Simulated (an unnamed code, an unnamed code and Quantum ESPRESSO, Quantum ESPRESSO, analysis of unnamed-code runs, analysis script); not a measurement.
## Te_O in Li2O (Fm-3m): one cell, two programs (unnamed code and Quantum ESPRESSO)

Aim: the levels of Te_O in Li2O (Fm-3m) from two independent programs, on the same model: a cell of 81 host atoms with 1 O taken out and 1 Te put in. One script applies the same correction to both.

Main program and level: the unnamed code and Quantum ESPRESSO; two programs on one cell.

### 1. The starting structure

The cell holds 81 atoms: 54 Li, 26 O and 1 Te. Its edges and angles: a = 9.719 Å, b = 9.719 Å, c = 9.719 Å, α = 60.0°, β = 60.0°, γ = 60.0°. It derives from Li2O (space group Fm-3m). Nearest the centre at fractional (0.667, 0.333, 0.667): Te72 at 0.00 Å, Li31 at 1.98 Å, Li68 at 1.98 Å, Li44 at 1.98 Å, Li62 at 1.98 Å, Li58 at 1.98 Å, Li34 at 1.98 Å, Li40 at 1.98 Å.

As a file:

```
CELL_PARAMETERS angstrom
0.00000 6.87259 6.87259
6.87259 0.00000 6.87259
6.87259 6.87259 0.00000
ATOMIC_POSITIONS crystal
Li 0.25000 0.25000 0.25000
Li 0.08333 0.08333 0.08333
O 0.00000 0.00000 0.00000
Li 0.25000 0.25000 0.58333
Li 0.08333 0.08333 0.41667
O 0.00000 0.00000 0.33333
Li 0.25000 0.25000 0.91667
Li 0.08333 0.08333 0.75000
O 0.00000 0.00000 0.66667
Li 0.25000 0.58333 0.25000
Li 0.08333 0.41667 0.08333
O 0.00000 0.33333 0.00000
Li 0.25000 0.58333 0.58333
Li 0.08333 0.41667 0.41667
O 0.00000 0.33333 0.33333
Li 0.25000 0.58333 0.91667
Li 0.08333 0.41667 0.75000
O 0.00000 0.33333 0.66667
Li 0.25000 0.91667 0.25000
Li 0.08333 0.75000 0.08333
O 0.00000 0.66667 0.00000
Li 0.25000 0.91667 0.58333
Li 0.08333 0.75000 0.41667
O 0.00000 0.66667 0.33333
Li 0.25000 0.91667 0.91667
Li 0.08333 0.75000 0.75000
O 0.00000 0.66667 0.66667
Li 0.58333 0.25000 0.25000
Li 0.41667 0.08333 0.08333
O 0.33333 0.00000 0.00000
Li 0.58333 0.25000 0.58333
Li 0.41667 0.08333 0.41667
O 0.33333 0.00000 0.33333
Li 0.58333 0.25000 0.91667
Li 0.41667 0.08333 0.75000
O 0.33333 0.00000 0.66667
Li 0.58333 0.58333 0.25000
Li 0.41667 0.41667 0.08333
O 0.33333 0.33333 0.00000
Li 0.58333 0.58333 0.58333
Li 0.41667 0.41667 0.41667
O 0.33333 0.33333 0.33333
Li 0.58333 0.58333 0.91667
Li 0.41667 0.41667 0.75000
O 0.33333 0.33333 0.66667
Li 0.58333 0.91667 0.25000
Li 0.41667 0.75000 0.08333
O 0.33333 0.66667 0.00000
Li 0.58333 0.91667 0.58333
Li 0.41667 0.75000 0.41667
O 0.33333 0.66667 0.33333
Li 0.58333 0.91667 0.91667
Li 0.41667 0.75000 0.75000
O 0.33333 0.66667 0.66667
Li 0.91667 0.25000 0.25000
Li 0.75000 0.08333 0.08333
O 0.66667 0.00000 0.00000
Li 0.91667 0.25000 0.58333
Li 0.75000 0.08333 0.41667
O 0.66667 0.00000 0.33333
Li 0.91667 0.25000 0.91667
Li 0.75000 0.08333 0.75000
O 0.66667 0.00000 0.66667
Li 0.91667 0.58333 0.25000
Li 0.75000 0.41667 0.08333
O 0.66667 0.33333 0.00000
Li 0.91667 0.58333 0.58333
Li 0.75000 0.41667 0.41667
O 0.66667 0.33333 0.33333
Li 0.91667 0.58333 0.91667
Li 0.75000 0.41667 0.75000
Te 0.66667 0.33333 0.66667
Li 0.91667 0.91667 0.25000
Li 0.75000 0.75000 0.08333
O 0.66667 0.66667 0.00000
Li 0.91667 0.91667 0.58333
Li 0.75000 0.75000 0.41667
O 0.66667 0.66667 0.33333
Li 0.91667 0.91667 0.91667
Li 0.75000 0.75000 0.75000
O 0.66667 0.66667 0.66667
```

Known beforehand: the electronic dielectric constant, 2.94, and the static one, 7.43, from a response run on this crystal (DFPT, PBEsol, ph.x of Quantum ESPRESSO) at that run's own cell.

The cell's shortest repeat is 9.7 Å.

### 2. The unnamed code: the charge states

Each charge needs its own total energy at its own relaxed structure. The first state starts from small random displacements of the atoms near the defect, and the others from the structure of a charge already relaxed. A uniform background keeps charged cells neutral.

Method: plane-wave PAW DFT, PBEsol. One state in full; the table below says how the others differ.

input.yaml

```yaml
crystal:
  lattice:
    - [0.0, 6.8725859232, 6.8725859232]
    - [6.8725859232, 0.0, 6.8725859232]
    - [6.8725859232, 6.8725859232, 0.0]
  atoms:
    - { symbol: Li, position: [0.2489877915, 0.250765165, 0.2491496668] }
    - { symbol: Li, position: [0.0840758504, 0.0809749509, 0.0843818097] }
[... 6 atom lines left out ...]
    - { symbol: O, position: [0.0095649552, -0.0093866389, 0.66664133] }
[... 5 atom lines left out ...]
    - { symbol: O, position: [0.0095104436, 0.3337250109, 0.3235542353] }
[... 15 atom lines left out ...]
    - { symbol: Li, position: [0.5677458902, 0.2349314523, 0.5676380734] }
[... 2 atom lines left out ...]
    - { symbol: Li, position: [0.5673670671, 0.2349863369, 0.9626177336] }
[... 5 atom lines left out ...]
    - { symbol: Li, position: [0.5676072835, 0.6294218475, 0.5678974185] }
[... 3 atom lines left out ...]
    - { symbol: Li, position: [0.3704325651, 0.4324243687, 0.7655048003] }
[... 13 atom lines left out ...]
    - { symbol: Li, position: [0.9621011886, 0.235106927, 0.5678855596] }
[... 3 atom lines left out ...]
    - { symbol: Li, position: [0.7652599548, 0.0378236618, 0.7655035807] }
    - { symbol: O, position: [0.6665621165, -0.0095789306, 0.6666773178] }
[... 4 atom lines left out ...]
    - { symbol: Li, position: [0.7653361173, 0.4323850733, 0.3709319373] }
[... 2 atom lines left out ...]
    - { symbol: Li, position: [0.7652690438, 0.432382824, 0.7655605261] }
    - { symbol: Te, position: [0.6662951709, 0.3336516781, 0.6667874694] }
[... 8 atom lines left out ...]
    - { symbol: O, position: [0.6663052794, 0.6768607533, 0.6666809038] }
total_charge: -1
basis:
  ecutwfc: 420
  xc_grid: 2
hamiltonian:
  xc: pbesol
  pseudopotentials: { kind: paw, paw: { folder: soft_1 }, xc_functional: pbe }
kpoints:
  mp_grid: { grid: [1, 1, 1], shift: [0.25, 0.25, 0.25] }
magnetization:
  spin_polarized: true
  initial_magnetization: 1
  spin_locking: { lock_magnetization: hard }
scf:
  occupations: { method: fixed }
  max_iter: 100
output:
  forces: true
  eigenvalues: unsolved
  write_density: true
  write_potential: true
  volumetric_format: npy
relax:
  f_tol: 0.02
  max_steps: 70
```

Launch:

```console
dft run input.yaml --threads 4 --pin off --max-ram 16015MiB --backend cpu --events-out ev --progress --plain --runs-dir out
```

Numbers of over 12 decimals in the logs are rounded to 6 here.

What it wrote:

```text
[... repeated set-up lines and file paths are left out, and long positions are rounded to six places ...]
settings of this run that can trade accuracy for cost: output.eigenvalues: unsolved. Do not mix this run's numbers with those of runs without the same settings; the input reference describes each key
The last accepted step is kept in <dir> (removed where the run ends without a failure and the disk answers)
Engine: dft, x86_64-unknown-linux-gnu
Pseudopotentials: kind: paw
Pseudopotential: Li, paw, valence charge 3, recommended cutoff 420 eV (normal), soft_1/Li.paw
Pseudopotential: O, paw, valence charge 6, recommended cutoff 420 eV (normal), soft_1/O.paw
Pseudopotential: Te, paw, valence charge 16, recommended cutoff 420 eV (normal), soft_1/Te.paw
Functional definition: PBEsol
  exchange = pbesol_x
  correlation = pbesol_c
Crystal: 81 atoms, lattice volume = 649.218 Å³
[...]
- { symbol: Li, position: [0.084318, 0.080500, 0.084597] }
[...]
- { symbol: O, position: [0.009075, -0.008926, 0.666645] }
[...]
- { symbol: Li, position: [0.567299, 0.234493, 0.567328] }
[...]
- { symbol: Li, position: [0.567168, 0.234624, 0.963434] }
[...]
- { symbol: Li, position: [0.567304, 0.630321, 0.567557] }
[...]
- { symbol: Li, position: [0.369647, 0.432762, 0.765790] }
[...]
- { symbol: Li, position: [0.963057, 0.234679, 0.567542] }
    [... 3 atoms left out ...]
    - { symbol: Li, position: [0.765571, 0.036965, 0.765805] }
    [... 5 atoms left out ...]
    - { symbol: Li, position: [0.765602, 0.432742, 0.370024] }
    [... 2 atoms left out ...]
    - { symbol: Li, position: [0.765652, 0.432823, 0.765923] }
    - { symbol: Te, position: [0.666359, 0.333650, 0.666738] }
    [... 9 atoms left out ...]
settings of this run that can trade accuracy for cost: output.eigenvalues: unsolved. Do not mix this run's numbers with those of runs without the same settings; the input reference describes each key
[key lines of the parts left out:]
SCF converged after 3 iterations
Magnetization: 1.0000 μB (168.0000 up, 167.0000 down)
Free energy (F): -32513.620696 eV
Fermi energy:    8.612731 (↑ 8.612731, ↓ 4.634247) eV
```

Elapsed: 69 s, on 4 threads of AMD EPYC 7R43, shared host; peak memory 1.8 GiB; 4.4 min of CPU time.

The runs, on 4 threads of AMD EPYC 7R43, shared host:

```tsv
charge	moment held (μB)	k-points	occupations	outcome	force calls	largest force component (eV/Å)	time
0	no spin	one point at (¼, ¼, ¼)	fixed	converged	6	0.012	67 s
−1	1	one point at (¼, ¼, ¼)	fixed	converged	4	0.016	69 s
+1	1	one point at (¼, ¼, ¼)	fixed	not converged	-	-	98 s
+1	1	one point at (¼, ¼, ¼)	0.01 eV wide	converged	4	0.017	84 s
```

### 3. Quantum ESPRESSO: the charge states

Each charge needs its own total energy at its own relaxed structure. Quantum ESPRESSO starts from the structures that the unnamed code relaxed in the same cell. A uniform background keeps charged cells neutral.

Method: Quantum ESPRESSO plane-wave DFT, PBEsol, GBRV 1.5 PBEsol potentials. One state in full; the table below says how the others differ.

pw.in

```
&CONTROL
  calculation = 'relax'
  prefix = 'pwscf'
  outdir = './tmp'
  pseudo_dir = './pseudo'
  tprnfor = .true.
  disk_io = 'low'
  nstep = 70
  forc_conv_thr = 0.00078
  etot_conv_thr = 0.0001
/
&SYSTEM
  ibrav = 0
  nat = 81
  ntyp = 3
  ecutwfc = 40
  ecutrho = 324
  nbnd = 167
  occupations = 'fixed'
  nspin = 2
  starting_magnetization(1) = 0.1667
  starting_magnetization(2) = 0.0833
  starting_magnetization(3) = 0.0833
  tot_magnetization = 1
  tot_charge = -1
  nosym = .true.
/
&ELECTRONS
  conv_thr = 8d-08
  electron_maxstep = 100
  mixing_beta = 0.3
/
&IONS
  ion_dynamics = 'bfgs'
/
ATOMIC_SPECIES
Li     6.9400 li_pbesol_v1.4.uspp.F.UPF
O     15.9990 o_pbesol_v1.2.uspp.F.UPF
Te   127.6000 te_pbesol_v1.uspp.F.UPF
CELL_PARAMETERS angstrom
   0.0000000000    6.8725859232    6.8725859232
   6.8725859232    0.0000000000    6.8725859232
   6.8725859232    6.8725859232    0.0000000000
ATOMIC_POSITIONS crystal
Li     0.2491014469    0.2510786107    0.2492408263
Li     0.0843184090    0.0804995125    0.0845971627
[... 6 atom lines left out ...]
O      0.0090746838   -0.0089258115    0.6666447927
[... 5 atom lines left out ...]
O      0.0090589235    0.3336953130    0.3240267523
[... 15 atom lines left out ...]
Li     0.5672985012    0.2344928358    0.5673279361
[... 2 atom lines left out ...]
Li     0.5671679680    0.2346238267    0.9634335261
[... 5 atom lines left out ...]
Li     0.5673041320    0.6303213527    0.5675566266
[... 3 atom lines left out ...]
Li     0.3696466434    0.4327617313    0.7657903930
[... 12 atom lines left out ...]
O      0.6664117020   -0.0089841215    0.0093124891
Li     0.9630567380    0.2346791069    0.5675415151
[... 3 atom lines left out ...]
Li     0.7655714471    0.0369648482    0.7658050134
[... 5 atom lines left out ...]
Li     0.7656016451    0.4327423306    0.3700239112
[... 2 atom lines left out ...]
Li     0.7656524196    0.4328229374    0.7659226456
Te     0.6663587014    0.3336499062    0.6667378197
[... 8 atom lines left out ...]
O      0.6659445272    0.6771834553    0.6662335501
K_POINTS crystal
1
0.25 0.25 0.25 1.0
```

pp_potential.in

```
&INPUTPP
  prefix = 'pwscf'
  outdir = './tmp'
  filplot = 'potential.dat'
  plot_num = 11
/
&PLOT
  nfile = 1
  filepp(1) = 'potential.dat'
  iflag = 3
  output_format = 6
  fileout = 'potential.cube'
/
```

Launch:

```console
OMP_NUM_THREADS=1 mpirun -n 4 pw.x -in pw.in > pw.out
OMP_NUM_THREADS=1 mpirun -n 4 pp.x -in pp_potential.in > pp_potential.out
```

What it wrote:

```text
[shortened: banners, details of potentials and solvers, and blank lines are left out]
     Message from routine setup:
     the system is metallic, specify occupations
     one sub-group per band group will be used
     scalapack distributed-memory algorithm (size of sub-group:  2*  2 procs)
     bravais-lattice index     =            0
     lattice parameter (alat)  =      18.3668  a.u.
     unit-cell volume          =    4381.1400 (a.u.)^3
     number of atoms/cell      =           81
     number of atomic types    =            3
     number of electrons       =       325.00 (up: 163.00, down: 162.00)
     number of Kohn-Sham states=          167
     kinetic-energy cutoff     =      40.0000  Ry
     charge density cutoff     =     324.0000  Ry
     scf convergence threshold =      8.0E-08
     mixing beta               =       0.3000
     number of iterations used =            8  plain     mixing
     energy convergence thresh.=      1.0E-04
[...]
k = 0.1768 0.1768 0.1768 ( 18717 PWs)   bands (ev):
   -39.2502 -39.1951 -39.1734 -39.1731 -39.1388 -39.1351 -39.1350 -39.1264
[...]
highest occupied, lowest unoccupied level (ev):     8.3974    8.5428
!    total energy              =   -1646.44851352 Ry
     estimated scf accuracy    <       0.00000003 Ry
[...]
total magnetization       =     1.00 Bohr mag/cell
     absolute magnetization    =     1.15 Bohr mag/cell
     convergence has been achieved in  16 iterations
     Forces acting on atoms (cartesian axes, Ry/au):
     atom    1 type  1   force =     0.00028134   -0.00000963    0.00025952
[...]
Total force =     0.003226     Total SCF correction =     0.000178
[...]
bfgs converged in   1 scf cycles and   0 bfgs steps
[...]
End of BFGS Geometry Optimization
     Final energy             =   -1646.4485135235 Ry
[...]
ATOMIC_POSITIONS (crystal)
Li               0.2491014469        0.2510786107        0.2492408263
[...]
JOB DONE.
```

The runs, on 4 MPI ranks of AMD EPYC 7R43, shared host:

```tsv
charge	moment held (μB)	k-points	occupations	outcome	force calls	largest force component (eV/Å)
0	no spin	one point at (¼, ¼, ¼)	fixed	converged	1	0.011
−1	1	one point at (¼, ¼, ¼)	fixed	converged	1	0.017
+1	1	one point at (¼, ¼, ¼)	0.01 eV wide	converged	1	0.019
```

### 4. Corrections

A charged cell interacts with its periodic copies and the background. The energy of a point charge, screened by the host's static dielectric constant, removes the leading part. The potential at far atoms (Gaussian weight of 0.7 Å), less the host's and less the model's, gives a shift, which enters times the charge. Each program has its own host run, band edges and elemental references.

unnamed code, by state, in eV:

```tsv
charge	moment (μB)	energy over the host, electrons at the valence top	point-charge term	shift at far sites	its spread	correction
0	0	-6335.79	0.000	0.359	0.146	0.000
−1	1	-6330.00	0.323	0.484	0.172	-0.160
+1	1	-6337.44	0.323	0.317	0.150	0.640
```

Quantum ESPRESSO, by state, in eV:

```tsv
charge	moment (μB)	energy over the host, electrons at the valence top	point-charge term	shift at far sites	its spread	correction
0	0	84.411	0.000	0.222	0.138	0.000
−1	1	90.079	0.323	0.347	0.166	-0.023
+1	1	82.881	0.323	0.182	0.141	0.505
```

### 5. Side by side

Gap and levels in eV, each from its own valence top; in brackets without the correction:

```tsv
program	gap	(+1/0)	(0/−1)
unnamed code	4.876	1.017 (1.657)	5.629 (5.789)
Quantum ESPRESSO	4.891	1.024 (1.530)	5.645 (5.668)
```

Formation energies in eV, Fermi level at the valence top, the exchanged atoms taken from or given to their elements:

```tsv
charge	unnamed code	Quantum ESPRESSO	difference
+1	6.504	6.603	0.099
0	7.521	7.628	0.107
−1	13.150	13.272	0.122
```

### 6. What came out

```json
{"difference in the gap": "0.015 eV", "largest difference in a level": "0.016 eV", "largest difference in a formation energy": "0.122 eV"}
```

What this shows: The corrected levels differ by at most 0.016 eV, at (0/−1), the gaps by 0.015 eV and the formation energies by 0.122 eV. The unnamed code gives (+1/0) at 1.02 eV above the valence top, in a gap of 4.88 eV (charges −1 to +1 were run). Quantum ESPRESSO gives (+1/0) at 1.02 eV above the valence top, in a gap of 4.89 eV (charges −1 to +1 were run). On the first structures the forces under Quantum ESPRESSO met the threshold at once (largest component 0.019 eV/Å), so no atom was moved. Uncorrected, the levels differ by up to 0.13 eV, since the programs set the zero of the potential differently; the shift at far sites takes that out. The remarks that follow take the numbers of the unnamed code. Of the steps between neighbouring charges, (0/−1) (5.63 eV) lies outside the gap. Where such a step puts a carrier into a host band, it costs more at these k-points than at the band edge (no band-filling term is applied), and its value means little; where the carrier stays bound, the too small gap or a large relaxation puts the step outside. At charge −1 the highest filled level, taken at these k-points, reaches the height of the host's conduction bottom or passes it, so a bound state there is at best a resonance with the band. The potential shift scatters over the far sites; times the charge that is up to 0.17 eV, a measure of how far the corrections hold. The foreign element is taken from its own standard phase; compounds that it forms with the host's elements would lower its chemical potential, for oxides and fluorides by several eV, and raise these energies as much. The elemental reference is the O2 molecule, taken at 0 K, with no correction of the binding and no zero-point energy. Core time for the states listed: 21 min with the unnamed code, the first from displaced ideal sites and the others chained to it, on shared hosts. Agreement tests the programs, not the model: both share the functional (unnamed code's PAW files were made with PBE), the cell, the sampling and the correction. Keep in mind: one k-point off the zone centre stands for the whole zone; the host was not tested for a distortion of lower energy; PBEsol makes the gap too small and tends to spread out bound carriers; spin–orbit coupling, which can matter with heavy atoms, is left out.

[Logs are printed without paths, hosts, clocks, repeated set-up lines and the standing remarks that a program may print on its own settings, such as how far it seeks lower states.]

[Hosts, paths, dates, database ids (printed as entryN), source tags and the programs' standing remarks are cut or masked in the printed files.]

[Where a table of states has a column of steps, it counts the stored structures, which are thinned; the runs took as many ionic steps or more.]

[For some hosts the program warned that the k-mesh of the response run may be too coarse for force constants and the static dielectric constant; such warnings are not shown here.]

[This study's Quantum ESPRESSO runs used version 7.5.]
